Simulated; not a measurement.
## Bands, cutoff and cost in G0W0 for ZnAs2 (P2_1/c)

Aim: see how the G0W0 gap of ZnAs2 (P2_1/c) on r2SCAN moves with empty bands and screening cutoff, and what each rung costs.

Calculated with an electronic-structure code; G0W0 on r2SCAN, plane waves, PAW.

### 1. Starting point

Symmetry: P2_1/c, No. 14, monoclinic system. The conventional cell has a = 9.287 Å, b = 7.691 Å, c = 8.010 Å, α = 90.00°, β = 102.28°, γ = 90.00°. Nearest to Zn lie 4 As at 2.46 to 2.53 Å. Zn has 4 As at 2.42 to 2.50 Å nearest. Nearest to As lie 2 As at 2.41 to 2.42 Å and 2 Zn at 2.45 to 2.50 Å. Nearest to As lie 2 As at 2.42 to 2.45 Å and 2 Zn at 2.46 to 2.51 Å. Nearest to As lie 2 As at 2.41 Å and 2 Zn at 2.42 to 2.43 Å. Nearest to As lie 2 As at 2.41 to 2.45 Å and 2 Zn at 2.50 to 2.53 Å. Farther neighbours are not listed.

The cell and positions come from the Crystallography Open Database and are kept as given unless a step says otherwise.

### 2. 743 empty bands, screening to 70 eV

G0W0 replaces the xc potential by the self-energy, built once from these orbitals. Only a window of levels is corrected, while the sums run over the empty bands that the input names. This step takes hard PAW files.

Contents of input.yaml:

```yaml
crystal:
  lattice:
    - [9.287, 0.0, 0.0]
    - [0.0, 7.691, 0.0]
    - [-1.7036414537, 0.0, 7.8267302111]
  atoms:
    - { symbol: Zn, position: [0.3925, 0.0963, 0.2207] }
    - { symbol: Zn, position: [0.6075, 0.5963, 0.2793] }
    - { symbol: Zn, position: [0.6075, 0.9037, 0.7793] }
    - { symbol: Zn, position: [0.3925, 0.4037, 0.7207] }
    - { symbol: Zn, position: [0.0809, 0.7479, 0.3957] }
    - { symbol: Zn, position: [0.9191, 0.2479, 0.1043] }
    - { symbol: Zn, position: [0.9191, 0.2521, 0.6043] }
    - { symbol: Zn, position: [0.0809, 0.7521, 0.8957] }
    - { symbol: As, position: [0.2414, 0.4918, 0.4368] }
    - { symbol: As, position: [0.7586, 0.9918, 0.0632] }
    - { symbol: As, position: [0.7586, 0.5082, 0.5632] }
    - { symbol: As, position: [0.2414, 0.0082, 0.9368] }
    - { symbol: As, position: [0.3803, 0.4224, 0.2226] }
    - { symbol: As, position: [0.6197, 0.9224, 0.2774] }
    - { symbol: As, position: [0.6197, 0.5776, 0.7774] }
    - { symbol: As, position: [0.3803, 0.0776, 0.7226] }
    - { symbol: As, position: [0.0691, 0.2532, 0.3919] }
    - { symbol: As, position: [0.9309, 0.7532, 0.1081] }
    - { symbol: As, position: [0.9309, 0.7468, 0.6081] }
    - { symbol: As, position: [0.0691, 0.2468, 0.8919] }
    - { symbol: As, position: [0.2401, 0.013, 0.4345] }
    - { symbol: As, position: [0.7599, 0.513, 0.0655] }
    - { symbol: As, position: [0.7599, 0.987, 0.5655] }
    - { symbol: As, position: [0.2401, 0.487, 0.9345] }
kpoints:
  mp_grid: { grid: [2, 2, 2] }
hamiltonian:
  xc: r2scan
  pseudopotentials: { kind: paw, source: dft }
scf:
  occupations: { method: fixed }
gw:
  n_empty_bands: 743
  ecut_chi: 70.0
  qp_bands: [v4, c4]
  qp_kpoints: band_edges
  screening: { model: contour_deformation }
```

Started as:

```sh
dft run input.yaml --threads 32 --pin off --max-ram 129024MiB --backend cuda --events-out ev --progress --plain --runs-dir out --devices 1 --max-vram 157GiB  # rebuilt from the run's record
```

Numbers of over 12 decimals in the logs are rounded to 6 here.

The program printed:

```text
GPUs: using 1 of 1 available (devices: 1).
Engine: dft, aarch64-unknown-linux-gnu
Pseudopotentials: kind: paw
Pseudopotential: Zn, paw, valence charge 20, recommended cutoff 660 eV (normal), Zn.paw
Pseudopotential: As, paw, valence charge 15, recommended cutoff 550 eV (normal), As.paw
Functional definition: r2SCAN
  parameter k0 = 0.174
  parameter k1 = 0.065
  parameter a1 = 4.9479
  exchange = r2scan_x(k0 = k0, k1 = k1, a1 = a1)
  correlation = r2scan_c
[...]
Crystal: 24 atoms, lattice volume = 559.035 Å³
Basis set: ecut = 660 eV, 21525 PW (Γ), exchange–correlation on 320×288×288 points (64 copies of the dense FFT grid, shifted against one another)
Bands: 240, of which v1, the nominal top of the filled ones, is band 200 counted from 1 (199 counted from 0)
Symmetry: 4 space group operations
Space group: P21/c (ITA 14), of the structure as read, at distance tolerance 8.2e-5 Å
k-points: 8
Non-local potential: Zn, projectors of the file, l = 0: 3, l = 1: 3, l = 2: 3, l = 3: 1
Non-local potential: As, projectors of the file, l = 0: 2, l = 1: 2, l = 2: 3, l = 3: 1
PAW form: soft (Blöchl's): semilocal exchange-correlation on the pseudo side does not see the compensation charge
PAW frozen core: Zn, regenerated for the run's functional (the file was generated under x = pbe(κ = 0.804, μ = 0.219515), c = pbe(β = 0.066725))
PAW frozen core: As, regenerated for the run's functional (the file was generated under x = pbe(κ = 0.804, μ = 0.219515), c = pbe(β = 0.066725))
PAW one-centre angular grid: Zn, 590 points (default); XC on 224 Gauss nodes
PAW one-centre angular grid: As, 590 points (default); XC on 160 Gauss nodes
Initial density: superposition of atomic densities (chi_scale 0.1, normalization cell, long waves kept (reshape's long-wave potential 0.05 eV rms))
Initial wavefunctions: pseudopotential atomic-orbital guess
[...]
Functional: x = r2scan, c = r2scan; τ floored in thin density (d = 2e-4 eV/Å³)
SCF iter   1: F=—  HF=-137760.796124 eV  |F-HF|=—  |Δ(HF+E_count)|=         —  Δρ=6.77e-2  dr2=1.99e1  dr2_τ=9.12e-2  ethr=3.10e-3  ⟨swp⟩=4.4  Hψ=5478  notcnv=0  defer=287
preconditioner: auto → Resta (q_TF=auto, 2.580 Å⁻¹)  ε∞=3.9  [insulator: Δε(μ)=0.693 eV  Ē_g=12.158 eV  n_scr=168 (ndim 8)  ℏωp=20.8 eV  f_vac=0.105  ε∞_Penn≈3.9]
SCF iter   2: F=—  HF=-137756.537585 eV  |F-HF|=—  |Δ(HF+E_count)|=    4.26e0  Δρ=2.66e-2  dr2=2.58e0  dr2_τ=3.85e-1  ethr=3.10e-3  ⟨swp⟩=2.0  Hψ=3849  notcnv=0  defer=279
SCF iter   3: F=—  HF=-137755.931280 eV  |F-HF|=—  |Δ(HF+E_count)|=   6.06e-1  Δρ=1.56e-2  dr2=1.28e0  dr2_τ=2.16e-2  ethr=6.46e-4  ⟨swp⟩=2.0  Hψ=3765  notcnv=0  defer=299
SCF iter   4: F=—  HF=-137755.772083 eV  |F-HF|=—  |Δ(HF+E_count)|=   1.59e-1  Δρ=3.89e-3  dr2=7.34e-2  dr2_τ=1.02e-3  ethr=3.19e-4  ⟨swp⟩=2.0  Hψ=2257  notcnv=0  defer=299
SCF iter   5: F=—  HF=-137755.775936 eV  |F-HF|=—  |Δ(HF+E_count)|=   3.85e-3  Δρ=1.21e-3  dr2=8.06e-3  dr2_τ=2.79e-4  ethr=1.83e-5  ⟨swp⟩=2.0  Hψ=3762  notcnv=0  defer=302
SCF iter   6: F=—  HF=-137755.775991 eV  |F-HF|=—  |Δ(HF+E_count)|=   5.53e-5  Δρ=8.44e-4  dr2=2.47e-3  dr2_τ=6.58e-5  ethr=2.02e-6  ⟨swp⟩=2.0  Hψ=3210  notcnv=0  defer=302
[...]
SCF iter  10: F=—  HF=-137755.775825 eV  |F-HF|=—  |Δ(HF+E_count)|=   5.96e-6  Δρ=1.02e-5  dr2=7.98e-7  dr2_τ=3.32e-8  ethr=1.41e-9  ⟨swp⟩=2.0  Hψ=2921  notcnv=0  defer=279
SCF iter  11: F=—  HF=-137755.775825 eV  |F-HF|=—  |Δ(HF+E_count)|=   2.49e-8  Δρ=8.11e-6  dr2=2.93e-7  dr2_τ=5.08e-9  ethr=1.99e-10  ⟨swp⟩=2.0  Hψ=2985  notcnv=0  defer=279
SCF iter  12: F=-137755.775825 eV  HF=-137755.775825 eV  |F-HF|=7.42e-9  |Δ(HF+E_count)|=   1.77e-8  Δρ=2.40e-6  dr2=2.22e-8  dr2_τ=4.47e-10  ethr=2.50e-11  ⟨swp⟩=9.1  Hψ=9138  notcnv=0
SCF 1 converged in 12 iterations: F = -137755.775825 eV  dr2 = 2.22e-8
  greatest PAW one-centre occupation: 0.999 electrons in one spin orbital (limit 2), on the Zn atom at site 2 (counted from 0), in its partial waves of l = 0
[...]
NSCF: frozen V_eff on 8 k-points
[...]
SCF converged after 12 iterations
[...]
0   204      9.9354   -10.3695    -3.6713   -14.4331  0.7438    10.3555    10.3277  root ?
     1   197      7.0786   -16.6894     1.8660   -14.6899  0.7356     6.9438     6.9452  root
     1   198      7.0786   -16.6894     1.8660   -14.6899  0.7356     6.9438     6.9452  root
     1   199      7.3068   -17.0382     1.7380   -15.2006  0.7392     7.2065     7.2072  root
     1   200      7.3068   -17.0382     1.7380   -15.2006  0.7392     7.2065     7.2072  root
     1   201      9.8892    -9.6304    -3.5856   -13.5291  0.7520    10.2144    10.2023  root
     1   202      9.8892    -9.6304    -3.5856   -13.5291  0.7520    10.2144    10.2023  root
     1   203     10.2632    -9.0711    -3.6205   -12.9508  0.7488    10.5294    10.5224  root
     1   204     10.2632    -9.0711    -3.6205   -12.9508  0.7488    10.5294    10.5224  root
     2   197      7.5080   -17.7577     1.6979   -15.9812  0.7428     7.4290     7.4294  root
     2   198      7.5080   -17.7577     1.6979   -15.9812  0.7428     7.4290     7.4294  root
     2   199      8.2180   -17.7204     1.6735   -15.9513  0.7448     8.1217     8.1223  root
     2   200      8.2180   -17.7204     1.6735   -15.9513  0.7448     8.1217     8.1223  root
     2   201      9.2571    -9.1871    -3.4000   -12.8238  0.7520     9.4992     9.4938  root
     2   202      9.2571    -9.1871    -3.4000   -12.8238  0.7520     9.4992     9.4938  root
     2   203      9.5630   -10.3752    -3.5928   -14.3536  0.7501     9.9741     9.9486  root ?
     2   204      9.5630   -10.3752    -3.5928   -14.3536  0.7501     9.9741     9.9486  root ?
     3   197      6.9504   -16.5274     1.8168   -14.5884  0.7350     6.8271     6.8282  root
     3   198      6.9504   -16.5274     1.8168   -14.5884  0.7350     6.8271     6.8282  root
     3   199      7.2017   -16.8482     1.8089   -14.9144  0.7373     7.0756     7.0767  root
     3   200      7.2017   -16.8482     1.8089   -14.9144  0.7373     7.0756     7.0767  root
     3   201      9.9689    -8.8230    -3.4675   -12.5126  0.7532    10.1955    10.1909  root
     3   202      9.9689    -8.8230    -3.4675   -12.5126  0.7532    10.1955    10.1909  root
     3   203      9.9689    -8.8230    -3.4675   -12.5126  0.7532    10.1955    10.1909  root
     3   204      9.9689    -8.8230    -3.4675   -12.5126  0.7532    10.1955    10.1909  root
     4   197      7.3419   -17.8850     1.8337   -15.9547  0.7395     7.2447     7.2453  root
     4   198      7.4427   -17.2382     1.6349   -15.5170  0.7428     7.3560     7.3565  root
[...]
7   197      7.1264   -16.9895     1.7925   -15.0816  0.7380     7.0101     7.0110  root
     7   198      7.1264   -16.9895     1.7925   -15.0816  0.7380     7.0101     7.0110  root
     7   199      7.3460   -17.1333     1.7800   -15.2347  0.7391     7.2264     7.2274  root
     7   200      7.3460   -17.1333     1.7800   -15.2347  0.7391     7.2264     7.2274  root
     7   201     10.2234    -9.3392    -3.5987   -13.2249  0.7475    10.5197    10.5104  root
     7   202     10.2234    -9.3392    -3.5987   -13.2249  0.7475    10.5197    10.5104  root
     7   203     10.3184    -8.9438    -3.6119   -12.8093  0.7496    10.5785    10.5719  root
     7   204     10.3184    -8.9438    -3.6119   -12.8093  0.7496    10.5785    10.5719  root
```

Run time: 33 s. Hardware: 1 × NVIDIA GB200 with 32 threads of Arm Neoverse V2, shared host; peak memory 9.9 GiB; 2.1 min of CPU time.

Reading the cycles: dr2 is the Hartree energy of the density residual (eV), the measure of convergence; HF is the Harris–Foulkes estimate of the energy, which meets the free energy F at convergence.

This step gave:

```
bands summed                                 : 943
RPA ε∞ on this mesh (eigenvalues)            : 12.86, 14.08, 35.44
plane waves in the screening matrix          : 763
q-points in the mesh                         : 8
G0W0 gap on the mesh                         : 0.8668 eV
k of the valence top                         : 0, 0, 0
k of the conduction bottom                   : 0, 0, 0
starting gap on the mesh                     : 0.4947 eV
Z at the valence top                         : 0.7463
Z at the conduction bottom                   : 0.7556
least direct G0W0 gap on the computed points : 0.8668 eV
```

The gap on the mesh goes from 0.49 eV to 0.87 eV, a correction of +0.37 eV. Between the two edge states, bare exchange in place of the xc potential would open the gap by 5.25 eV, and correlation takes back 4.87 eV.

### 3. 1464 empty bands, screening to 110 eV

Bands and screening cutoff are moved together, since each hides the error of the other.

input.yaml, as its differences from that of step 2:

```diff
@@ -38,4 +38,4 @@
 gw:
-  n_empty_bands: 743
-  ecut_chi: 70.0
+  n_empty_bands: 1464
+  ecut_chi: 110.0
   qp_bands: [v4, c4]
```

The program printed:

```text
GPUs: using 1 of 1 available (devices: 1).
[...]
Crystal: 24 atoms, lattice volume = 559.035 Å³
Basis set: ecut = 660 eV, 21525 PW (Γ), exchange–correlation on 320×288×288 points (64 copies of the dense FFT grid, shifted against one another)
Bands: 240, of which v1, the nominal top of the filled ones, is band 200 counted from 1 (199 counted from 0)
Symmetry: 4 space group operations
[...]
k-points: 8
[...]
SCF iter   1: F=—  HF=-137760.796124 eV  |F-HF|=—  |Δ(HF+E_count)|=         —  Δρ=6.77e-2  dr2=1.99e1  dr2_τ=9.12e-2  ethr=3.10e-3  ⟨swp⟩=4.4  Hψ=5478  notcnv=0  defer=287
[...]
SCF iter   6: F=—  HF=-137755.775991 eV  |F-HF|=—  |Δ(HF+E_count)|=   5.53e-5  Δρ=8.44e-4  dr2=2.47e-3  dr2_τ=6.58e-5  ethr=2.02e-6  ⟨swp⟩=2.0  Hψ=3210  notcnv=0  defer=302
[...]
SCF iter  10: F=—  HF=-137755.775825 eV  |F-HF|=—  |Δ(HF+E_count)|=   5.96e-6  Δρ=1.02e-5  dr2=7.98e-7  dr2_τ=3.32e-8  ethr=1.41e-9  ⟨swp⟩=2.0  Hψ=2921  notcnv=0  defer=279
[...]
SCF iter  12: F=-137755.775825 eV  HF=-137755.775825 eV  |F-HF|=7.42e-9  |Δ(HF+E_count)|=   1.77e-8  Δρ=2.40e-6  dr2=2.22e-8  dr2_τ=4.47e-10  ethr=2.50e-11  ⟨swp⟩=9.1  Hψ=9138  notcnv=0
SCF 1 converged in 12 iterations: F = -137755.775825 eV  dr2 = 2.22e-8
[...]
NSCF: frozen V_eff on 8 k-points
[...]
SCF converged after 12 iterations
[...]
0   204      9.9354   -10.3695    -3.8488   -14.4331  0.7433    10.1544    10.1501  root
     1   197      7.0786   -16.6894     1.7085   -14.6899  0.7349     6.7780     6.7877  root
     1   198      7.0786   -16.6894     1.7085   -14.6899  0.7349     6.7780     6.7877  root
     1   199      7.3068   -17.0382     1.5682   -15.2006  0.7383     7.0298     7.0374  root
     1   200      7.3068   -17.0382     1.5682   -15.2006  0.7383     7.0298     7.0374  root
     1   201      9.8892    -9.6304    -3.7501   -13.5291  0.7515    10.0394    10.0378  root
     1   202      9.8892    -9.6304    -3.7501   -13.5291  0.7515    10.0394    10.0378  root
     1   203     10.2632    -9.0711    -3.7638   -12.9508  0.7484    10.3801    10.3791  root
[...]
7   201     10.2234    -9.3392    -3.7493   -13.2249  0.7470    10.3612    10.3598  root
     7   202     10.2234    -9.3392    -3.7493   -13.2249  0.7470    10.3612    10.3598  root
     7   203     10.3184    -8.9438    -3.7627   -12.8093  0.7493    10.4218    10.4211  root
     7   204     10.3184    -8.9438    -3.7627   -12.8093  0.7493    10.4218    10.4211  root
```

Run time: 68 s. Hardware: 1 × NVIDIA GB200 with 32 threads; peak memory 15 GiB.

Numbers from this step:

* bands summed: 1664
* RPA ε∞ on this mesh (eigenvalues): 12.85, 14.09, 35.43
* plane waves in the screening matrix: 1481
* q-points in the mesh: 8
* G0W0 gap on the mesh: 0.8885 eV
* k of the valence top: 0, 0, 0
* k of the conduction bottom: 0, 0, 0
* starting gap on the mesh: 0.4947 eV
* Z at the valence top: 0.7453
* Z at the conduction bottom: 0.7553
* least direct G0W0 gap on the computed points: 0.8885 eV

Against the run with 2×2×2 mesh, 743 empty bands, screening to 70 eV, hard PAW files, the gap moves by +0.02 eV.

### 4. 2813 empty bands, screening to 170 eV

input.yaml, as its differences from that of step 3:

```diff
@@ -38,4 +38,4 @@
 gw:
-  n_empty_bands: 1464
-  ecut_chi: 110.0
+  n_empty_bands: 2813
+  ecut_chi: 170.0
   qp_bands: [v4, c4]
```

The program printed:

```text
GPUs: using 1 of 1 available (devices: 1).
[...]
Crystal: 24 atoms, lattice volume = 559.035 Å³
Basis set: ecut = 660 eV, 21525 PW (Γ), exchange–correlation on 320×288×288 points (64 copies of the dense FFT grid, shifted against one another)
Bands: 240, of which v1, the nominal top of the filled ones, is band 200 counted from 1 (199 counted from 0)
Symmetry: 4 space group operations
[...]
k-points: 8
[...]
7   198      7.1264   -16.9895     1.5279   -15.0816  0.7373     6.7228     6.7464  root ?
     7   199      7.3460   -17.1333     1.5172   -15.2347  0.7383     6.9406     6.9646  root ?
     7   200      7.3460   -17.1333     1.5172   -15.2347  0.7383     6.9406     6.9646  root ?
     7   201     10.2234    -9.3392    -3.8583   -13.2249  0.7471    10.2508    10.2507  root
     7   202     10.2234    -9.3392    -3.8583   -13.2249  0.7471    10.2508    10.2507  root
     7   203     10.3184    -8.9438    -3.8710   -12.8093  0.7494    10.3129    10.3129  root
     7   204     10.3184    -8.9438    -3.8710   -12.8093  0.7494    10.3129    10.3129  root
[key lines of the parts left out:]
SCF converged after 12 iterations
```

Elapsed: 2.8 min, on 1 × NVIDIA GB200 with 32 threads; peak memory 27 GiB.

Numbers from this step:

- bands summed: 3013
- RPA ε∞ on this mesh (eigenvalues): 12.86, 14.10, 35.45
- plane waves in the screening matrix: 2811
- G0W0 gap on the mesh: 0.8782 eV
- k of the valence top: 0, 0, 0
- k of the conduction bottom: 0, 0, 0
- starting gap on the mesh: 0.4947 eV
- least direct G0W0 gap on the computed points: 0.8782 eV

Against the run with 2×2×2 mesh, 1464 empty bands, screening to 110 eV, hard PAW files, the gap moves by −0.010 eV.

[end of part 1 of 2]

[Paths, hosts, dates, memory and timing lines, banners, echoed tables and standing remarks are left out of the program output.]

[Logs are printed without paths, hosts, clocks, repeated set-up lines and the standing remarks that a program may print on its own settings, such as how far it seeks lower states.]

[Runs of the session that timed out or met a known fault of the program may be left out.]

[Cells called generated may have been cut or substituted from an entry of the Crystallography Open Database or the Materials Project.]

[Hosts, paths, dates, database ids (printed as entryN), source tags and the programs' standing remarks are cut or masked in the printed files.]
